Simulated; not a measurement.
# A ladder of settings on I4/m (COD entry) Ti5Te4, size series (72 atoms), part 2 of 2

One fixed geometry of I4/m (COD entry) Ti5Te4, size series (72 atoms) is solved on a ladder of settings. A setting counts as converged where the r.m.s. difference of forces stays under 1 % of the r.m.s. force.

Kohn-Sham DFT, PBE, PAW (set soft_2, large core), plane waves.

The cell: 40 Ti and 32 Te. The main run has no spin polarisation. The Brillouin zone is sampled at Γ only, in a cell whose shortest periodic width is 10 Å. Spin–orbit coupling is left out.

So far. Step 3 (Cutoff 350 eV): Forces differ from the reference by 0.83 meV/Å r.m.s., 0.18 % of their size, well within a tolerance of 1 %; the energy by +6.5 meV/atom. Step 4 (Functional BLYP): Forces differ from the reference by 46 meV/Å r.m.s., 9.8 % of their size; the pressure by +5.0 GPa.

### Step 5. Support functions medium

With localised support functions most steps grow linearly with size, though the diagonalisation grows faster unless the density matrix is cut; this run measures error and cost at this size.

This step: Kohn-Sham DFT, PBE, PAW (set soft_2, large core), localised support functions (medium).

input.yaml

```yaml
crystal:
  lattice:
    - [10.164, 0.0, 0.0]
    - [0.0, 10.164, 0.0]
    - [0.0, 0.0, 15.088]
  atoms:
    [... the 72 atom lines of step 2 ...]
kpoints:
  mp_grid: { grid: [1, 1, 1] }
hamiltonian:
  xc: pbe
  pseudopotentials: { kind: paw, core: large }
scf:
  occupations: { method: fermi_dirac, width: 0.025 }
  eigensolver: { kind: { support_functions: { accuracy: medium } } }
  max_iter: 150
output:
  forces: true
  stress: true
  populations: true
  dos:
    method: { smearing: { sigma: 0.15 } }
    de: 0.1
    projected: { site_lists: { Te: [Te], Ti: [Ti] } }
  eigenvalues: true
```

Command:

```console
dft run input.yaml --threads 4 --pin off --max-ram 8192MiB --backend cpu --events-out ev --progress --plain --runs-dir out
```

Numbers of over 12 decimals in the logs are rounded to 6 here.

What it wrote:

```text
Warning: scf.eigensolver.kind.support_functions: disabling space-group detection — the functions' gradient is summed over unrotated k-points, so no spatial operation reduces the k-mesh or symmetrises the density; time reversal is kept, so that k and −k are solved as one point where they differ and the mesh holds both, and exact exchange and, on two spinor components, a DFT+U term hold to it where the run has them: [...]
settings of this run that can trade accuracy for cost: scf.eigensolver.kind.support_functions [...]
[...]
Crystal: 72 atoms, lattice volume = 1558.694 Å³
Basis set: ecut = 420 eV, 30395 PW (Γ), exchange–correlation on 144×144×216 points (8 copies of the dense FFT grid, shifted against one another)
Bands: 404, of which v1, the nominal top of the filled ones, is band 336 counted from 1 (335 counted from 0)
Symmetry: 1 space group operations
k-points: 1
[...]
SCF iter   1: F=—  HF=-258300.110597 eV  |F-HF|=—  |Δ(HF+E_count)|=         —  Δρ=9.84e-2  dr2=6.57e2  ethr=1.00e-1
[...]
SCF iter  12: F=—  HF=-258275.292139 eV  |F-HF|=—  |Δ(HF+E_count)|=   5.19e-3  Δρ=7.01e-6  dr2=2.47e-6  ethr=1.61e-9  κ⁻¹=4.1e-6(r=7)
SCF iter  13: F=-258275.296391 eV  HF=-258275.296392 eV  |F-HF|=2.39e-7  |Δ(HF+E_count)|=   4.25e-3  Δρ=3.88e-6  dr2=6.38e-7  ethr=3.68e-10
SCF 1 converged in 13 iterations: F = -258275.363194 eV  dr2 = 6.38e-7
[...]
output.dos: on the support functions the solved levels are converged up to 1.060 eV from the Fermi level, so that the curves end at 0.256 eV, below the run's highest bands: a larger scf.n_extra_bands or scf.max_iter (beside forces or a stress its default or more) can extend them
SCF converged after 13 iterations
Stability not checked: this state was not tested for a lower state beside it, because the mixer in use, unlike msr1, does not test its closes by its own steps (another_mixer; see scf.mixing.algorithm and scf.lower_state_search)
Free energy (F): -258275.363194 eV
[...]
Internal energy: -258275.112614 eV  (E = F + TS)
E sigma→0 (E₀):  -258275.237904 eV
Entropy (-TS):   -0.250580 eV (-3.480 meV/atom)
Fermi energy:    11.115701 eV
[...]
Σ components = -258275.363194   (vs F -258275.363194, Δ=0.00e0)
--- Forces (eV/Å), atoms counted from 1 ---
  atom   1  Ti    -0.20687987    -0.30419993    -0.11530021
  atom   2  Ti    -1.07859996    -0.32246458     0.08345692
  atom   3  Ti    -0.03085676     0.00185831     0.08884169
  atom   4  Ti     0.75242167     0.11359054     0.39281355
[...]
atom  72  Te    -0.18785114     0.02886299     0.16217855
  max |Σ_I F_I| component: 8.73e-3 eV/Å
--- Stress (GPa, compression-positive) ---
        1.247358      -0.242364       0.227758
       -0.242367       0.839785      -0.312852
        0.227757      -0.312853       0.458054
  P = ⅓ Tr σ = 0.8484 GPa (8.484 kbar)
--- Band table (eV) ---
[...]
--- Löwdin populations: 72 sites ---
  site symbol       q [e]
     0     Ti     11.7479
     1     Ti     11.7383
     2     Ti     11.7021
[...]
71     Te      6.1419
  spilling = 0.010966 (of n_electrons = 672.000000)
[...]
```

The job ended after 76 s (4 threads of AMD EPYC 9R45, shared host; peak memory 3.1 GiB).

The program notes that the band table was not solved further than the SCF left it and it switched symmetry off.

Keys that differ from the reference: support_functions.accuracy = "medium" and scf.max_iter = 150.

Forces differ from the reference by 1.7 meV/Å r.m.s., 0.37 % of their size, within a tolerance of 1 %; the energy by -1.8 meV/atom and the pressure by -0.021 GPa. It took 76 s and 13 cycles; the reference's time can't be set against it, since the two runs asked for unlike analyses.

### Step 6. Functional r2SCAN (small core, 500 eV)

The meta-GGA r2SCAN uses the kinetic energy density as well as the density and its gradient. Besides, the potentials change from large to small cores and the cutoff goes from 420 to 500 eV.

This step: Kohn-Sham DFT, r2SCAN, PAW (set soft_2), plane waves.

input.yaml, the sections that differ from step 5:

```yaml
hamiltonian:
  xc: r2scan
scf:
  occupations: { method: fermi_dirac, width: 0.025 }
# crystal, kpoints, output: as in step 5
```

What it wrote:

```text
[...]
Crystal: 72 atoms, lattice volume = 1558.694 Å³
Basis set: ecut = 500 eV, 39587 PW (Γ), exchange–correlation on 300×300×480 points (64 copies of the dense FFT grid, shifted against one another)
Bands: 596, of which v1, the nominal top of the filled ones, is band 496 counted from 1 (495 counted from 0)
Symmetry: 1 space group operations
[...]
k-points: 1
[...]
SCF iter   1: F=—  HF=-324061.791583 eV  |F-HF|=—  |Δ(HF+E_count)|=         —  Δρ=1.38e-2  dr2=5.04e0  dr2_τ=4.88e-1  ethr=1.77e-3  ⟨swp⟩=7.0  Hψ=2372  notcnv=0  defer=3
[...]
SCF iter  11: F=—  HF=-324062.903280 eV  |F-HF|=—  |Δ(HF+E_count)|=   5.27e-8  Δρ=2.96e-6  dr2=3.37e-7  dr2_τ=3.83e-9  ethr=1.75e-10  ⟨swp⟩=2.0  Hψ=691  notcnv=0  defer=64
SCF iter  12: F=-324062.903280 eV  HF=-324062.903280 eV  |F-HF|=5.27e-8  |Δ(HF+E_count)|=   1.92e-9  Δρ=1.26e-6  dr2=6.30e-8  dr2_τ=5.44e-10  ethr=1.01e-11  ⟨swp⟩=11.0  Hψ=2582  notcnv=0
SCF 1 converged in 12 iterations: F = -324062.903280 eV  dr2 = 6.30e-8
[...]
SCF converged after 12 iterations
Free energy (F): -324062.903280 eV
[...]
Internal energy: -324062.658766 eV  (E = F + TS)
E sigma→0 (E₀):  -324062.781023 eV
Entropy (-TS):   -0.244513 eV (-3.396 meV/atom)
Fermi energy:    13.061310 eV
[...]
Σ components = -324062.903280   (vs F -324062.903280, Δ=0.00e0)
--- Forces (eV/Å), atoms counted from 1 ---
  atom   1  Ti    -0.23921593    -0.28082686    -0.12088040
  atom   2  Ti    -1.14425542    -0.32835570     0.08318648
  atom   3  Ti    -0.03537620    -0.02367333     0.10622468
  atom   4  Ti     0.76961786     0.14486252     0.36394683
[...]
atom  72  Te    -0.01450727    -0.01200618     0.18519767
  max |Σ_I F_I| component: 8.18e-5 eV/Å
--- Stress (GPa, compression-positive) ---
        0.453644      -0.234512       0.239598
       -0.234512       0.048390      -0.317234
        0.239598      -0.317234       0.399089
  P = ⅓ Tr σ = 0.3004 GPa (3.004 kbar)
--- Band table (eV) ---
[...]
--- Löwdin populations: 72 sites ---
  site symbol       q [e]
     0     Ti     11.7261
     1     Ti     11.7137
     2     Ti     11.6622
[...]
71     Te     16.1821
  spilling = 0.007729 (of n_electrons = 992.000000)
```

It took 44 s on 4 threads; peak memory 5 GiB.

Keys that differ from the reference: hamiltonian.pseudopotentials.core removed, hamiltonian.pseudopotentials.kind removed and hamiltonian.xc = "r2scan".

Forces differ from the reference by 75 meV/Å r.m.s., 16 % of their size; the pressure by -0.57 GPa. It took 44 s and 12 cycles; the reference's time can't be set against it, since the two runs asked for unlike analyses.

### Step 7. All settings compared

Differences are against the plane-wave reference (Kohn-Sham DFT, PBE, PAW (set soft_2, large core), plane waves), whose r.m.s. force component is 0.466 eV/Å. Energies are set beside the reference only for runs with its functional, potentials and electron count. The program adds a Pulay correction for the finite basis to its stress, so pressure follows the cutoff otherwise than in a code without one. Times are for 4 threads of AMD EPYC 9R45, shared host. The reference's time includes ELF and grids, which some other runs skip.

```tsv
run	Δ force, r.m.s. (meV/Å)	share of r.m.s. force (%)	Δ energy (meV/atom)	Δ pressure (GPa)	cycles	time	host memory (GiB)
reference	-	-	-	-	14	19 s	2.1
cutoff 350 eV	0.83	0.178	6.51	0.0075	14	12 s	1.7
functional BLYP	45.7	9.81	-	4.99	14	16 s	2.1
support functions medium	1.72	0.369	-1.79	-0.0211	13	76 s	3.1
functional r2SCAN (small core, 500 eV)	75.4	16.2	-	-0.569	12	44 s	5.0
```

### Step 8. What the reference run shows

With the settings judged, the reference run is read for its physics.

Length of the force by element:

```tsv
element	coordination	atoms	mean length of the force (eV/Å)	spread	least	most
Te	all	32	0.782	0.354	0.158	1.45
Ti	all	40	0.671	0.362	0.0842	1.54
```

States in the cell by windows of 1 eV, zero at the Fermi level; the larger projections on atomic orbitals stand beside the total:

```tsv
from (eV)	to (eV)	total	Ti d	Te p	Ti s	Te s
-18	-14	0.0	0.0	0.0	0.0	0.0
-14	-13	2.0	0.0	0.0	0.8	1.2
-13	-12	26.9	1.1	0.6	4.5	20.4
-12	-11	35.1	2.6	0.5	2.0	29.7
-11	-7	0.0	0.0	0.0	0.0	0.0
-7	-6	4.8	0.5	3.0	1.3	0.1
-6	-5	37.1	4.2	25.7	5.9	0.8
-5	-4	40.1	7.1	27.8	3.5	1.1
-4	-3	69.0	15.1	48.7	2.2	1.1
-3	-2	40.7	15.2	22.6	1.4	0.7
-2	-1	23.8	15.2	4.3	2.6	0.1
-1	0	69.2	60.9	3.7	1.1	0.3
0	1	73.2	65.2	4.0	0.8	0.5
```

The curve was stored every 0.100 eV, coarse against its broadening of 0.08 eV, so these counts are rough.

The stored curve holds about 349 of the 672 electrons; the rest, give or take the few that broadening carries across the Fermi level, lie in deeper levels below its range.

The levels nearest the highest filled one (over half full), pooled over k-points and spins:

```tsv
level less the highest filled one (eV)	occupation
-0.415	2
-0.391	2
-0.370	2
-0.200	2.00
-0.0195	1.47
0	1.11
0.0061	0.993
0.0188	0.745
0.032	0.519
0.0407	0.396
0.0541	0.253
0.0608	0.199
```

Electrostatic potential energy in the ab plane at fractional z = 0.001, with atoms of Ti and Te within 0.2 Å of it. With pseudopotentials it is smooth inside the atoms' cores, unlike the true potential.

Ten even steps from '0' (-26 eV) to '9' (14 eV), each cell a mean:
```
00488863347899999851331378620
24789988889999999841552278863
78899999999999999862221489988
87889999999999999986445799998
53357999999999998888888999997
12214899999999986435789999985
15523788666899862001589999984
12314775101589851000389999985
53357862000279973001589999998
88889873000379987556899999999
99999986323689999989999999999
99999998878999999998899999999
99999999999999999875578999999
99999999988789999631026899999
89999999853247998500004888766
47999998620004898510015885212
15899998610003799753357872253
15899999741125899988889872254
37999999876678999999999985211
78999988888899999999999998656
88999864347899999999999999888
56898622313799999999999999876
02588514632699999998778899741
00378622313799999974224688610
```
Columns run along a (10.2 Å; values clipped at the 3rd and 97th percentile), rows up along b (10.2 Å). Atoms in or near the plane, at fractional coordinates: Ti at (0.00, 0.00), Ti at (0.32, 0.62), Ti at (0.68, 0.38), Ti at (0.38, 0.32), Ti at (0.62, 0.68), Te at (0.06, 0.72), Te at (0.95, 0.28), Te at (0.28, 0.05), Te at (0.72, 0.94).

Valence density in the ab plane at fractional z = 0.001, with atoms of Ti and Te within 0.2 Å of it. It is the smooth field of the valence electrons, not physical close to the nuclei.

Values in units of 1e0 e/Å³, 13 rows by 16 columns, each cell a mean:
```
4.2 0.6 0.2 0.3 0.4 0.3 0.1 0.0 0.0 0.2 0.4 0.2 0.3 0.4 0.3 3.1
0.3 0.2 0.2 0.1 0.1 0.1 0.1 0.0 0.1 0.2 0.5 0.4 0.4 0.3 0.2 0.2
0.4 0.4 0.4 0.2 0.1 0.1 0.1 0.1 0.1 0.3 0.4 0.3 0.2 0.1 0.1 0.3
0.3 0.2 0.5 0.3 0.4 0.6 0.2 0.2 0.5 4.5 4.7 0.5 0.1 0.1 0.1 0.4
0.4 0.4 0.4 0.4 4.3 7.2 1.3 0.2 0.5 4.5 4.7 0.5 0.1 0.1 0.1 0.3
0.1 0.1 0.1 0.2 2.3 3.9 0.7 0.2 0.2 0.3 0.3 0.2 0.1 0.1 0.0 0.1
0.0 0.0 0.1 0.1 0.2 0.2 0.2 0.1 0.2 0.2 0.3 0.3 0.1 0.1 0.0 0.0
0.1 0.1 0.1 0.1 0.2 0.5 0.7 0.2 0.2 0.4 4.4 4.9 0.6 0.1 0.2 0.2
0.4 0.2 0.1 0.1 0.3 4.5 7.1 1.3 0.2 0.4 4.1 4.5 0.5 0.3 0.4 0.4
0.4 0.2 0.1 0.1 0.2 2.2 3.7 0.7 0.2 0.2 0.2 0.2 0.2 0.4 0.3 0.2
0.3 0.2 0.1 0.2 0.3 0.3 0.2 0.1 0.1 0.1 0.1 0.1 0.1 0.2 0.4 0.4
0.4 0.2 0.3 0.4 0.3 0.4 0.3 0.1 0.0 0.1 0.1 0.1 0.1 0.2 0.2 0.4
6.4 0.9 0.3 0.4 0.2 0.4 0.3 0.1 0.0 0.1 0.3 0.4 0.4 0.2 0.4 4.6
```
Columns run along a (10.2 Å), rows up along b (10.2 Å). Atoms in or near the plane, at fractional coordinates: Ti at (0.00, 0.00), Ti at (0.32, 0.62), Ti at (0.68, 0.38), Ti at (0.38, 0.32), Ti at (0.62, 0.68), Te at (0.06, 0.72), Te at (0.95, 0.28), Te at (0.28, 0.05), Te at (0.72, 0.94).

Within 0.4 eV of the Fermi level the largest share is Ti d (94 % of the projected weight).

### Step 9. Local order

These statistics describe the geometry on which the runs were made.

Density 6.39 g/cm³, 21.65 Å³ an atom.

Pair distribution functions g(r), in bins of 0.1 Å:

```tsv
r (Å)	total	Ti-Ti	Ti-Te	Te-Te
2.55	0.00	0.00	0.00	0.00
2.65	0.88	0.00	1.78	0.00
2.75	4.73	0.20	9.44	0.00
2.85	5.19	2.65	8.86	0.00
2.95	3.53	6.07	3.36	0.00
3.05	0.83	2.51	0.11	0.00
3.15	0.72	2.34	0.00	0.00
3.25	0.72	2.35	0.00	0.00
3.35	0.26	0.82	0.00	0.00
3.45	0.80	2.60	0.00	0.00
3.55	0.31	0.87	0.00	0.19
3.65	0.50	0.69	0.00	1.44
3.75	2.18	2.09	0.00	7.76
3.85	1.79	1.48	0.00	6.75
3.95	0.09	0.10	0.00	0.31
4.05	0.26	0.00	0.00	1.33
4.15	0.53	0.00	0.00	2.69
4.25	0.34	0.00	0.00	1.74
4.35	0.58	0.08	0.30	2.04
4.45	0.68	0.39	0.83	0.74
4.55	0.74	0.52	0.89	0.70
4.65	1.15	0.22	1.87	0.79
4.75	1.29	0.00	2.49	0.32
4.85	0.77	1.38	0.70	0.00
4.95	0.86	2.60	0.12	0.00
5.05	1.16	2.07	1.06	0.00
5.15	2.52	1.64	4.09	0.00
5.25	1.53	1.81	1.97	0.00
5.35	0.85	0.22	1.56	0.08
5.45	0.27	0.00	0.39	0.41
5.55	0.48	0.00	0.00	2.43
5.65	0.63	0.00	0.51	1.90
5.75	1.17	0.14	2.11	0.44
5.85	1.30	0.59	1.81	1.13
5.95	1.24	0.74	1.59	1.16
6.05	1.31	1.40	1.51	0.66
6.15	0.81	1.81	0.49	0.06
6.25	0.87	2.42	0.25	0.00
6.35	1.62	2.50	1.68	0.12
6.45	1.56	0.75	2.26	1.05
6.55	0.64	0.00	0.29	2.48
6.65	0.36	0.00	0.07	1.65
6.75	0.53	0.10	0.91	0.27
6.85	1.30	0.33	1.88	1.34
```

A closer look about Ti27, which bears the longest force: 14 atoms, nearest first, numbered in the order of the input, with positions taken from that point.

```tsv
atom	x	y	z	distance (Å)	Fx	Fy	Fz (eV/Å)
Ti27	0.00	0.00	0.00	0.00	-0.99	0.56	-1.04
Te47	1.72	-0.97	1.72	2.62	0.75	-0.15	1.12
Te50	-1.69	1.23	1.79	2.75	0.06	0.83	0.14
Te35	-1.09	-2.54	-0.10	2.76	0.77	-0.50	0.52
Te29	1.74	-0.87	-2.01	2.80	0.24	-0.96	0.17
Ti37	1.16	1.95	1.82	2.91	-0.02	-0.67	0.03
Te32	-1.71	1.23	-2.04	2.93	0.15	0.72	0.69
Ti19	1.16	1.86	-1.99	2.95	-0.17	0.77	0.07
Ti26	3.05	0.62	-0.11	3.12	0.07	0.11	0.19
Ti25	-0.73	3.14	-0.10	3.22	0.01	-0.02	0.08
Ti24	-2.61	-1.33	-1.91	3.49	-0.94	0.58	-0.73
Ti42	-2.63	-1.32	1.90	3.50	-0.39	0.16	-0.69
Ti45	-0.09	0.02	3.74	3.74	-0.08	0.18	-0.32
Ti9	-0.09	-0.01	-3.84	3.85	-0.07	-0.07	-0.40
```

### Step 10. What came out

| Quantity | Value |
| --- | --- |
| free energy per atom | -3587.1560 eV/atom |
| density | 6.39 g/cm³ |
| pressure | 0.8695 GPa |
| r.m.s. force component | 0.4657 eV/Å |
| wall time of the 5 DFT runs | 2.8 min |

No finished run tests a higher cutoff or a denser k-mesh on its own, so convergence there is open, and in a cell without a clear gap sampling can be the largest error. Of the numerical variants, cutoff 350 eV (0.18 %) and support functions medium (0.37 %) stay within 1 % of the reference. The change to functional BLYP moves the forces by 46 meV/Å r.m.s. (9.8 %). Left aside here: functional r2SCAN (small core, 500 eV) (75 meV/Å). At 72 atoms the run with support functions medium takes roughly 4.0 times the time of plane waves (whose run also made extra analyses, so the like-for-like ratio is larger), in 13 SCF cycles against 14. Differences between support functions and plane waves include what basis error the plane-wave run still has.

10 levels are partly filled, by over 2 % (at Γ alone): at this level the cell shows no clear gap.

Caveats: The geometry starts from published positions, was displaced at random and isn't relaxed at this level: its force components are 0.47 eV/Å r.m.s.

[Logs are printed without paths, hosts, clocks, repeated set-up lines and the standing remarks that a program may print on its own settings, such as how far it seeks lower states.]

[Hosts, paths, dates, database ids (printed as entryN), source tags and the programs' standing remarks are cut or masked in the printed files.]
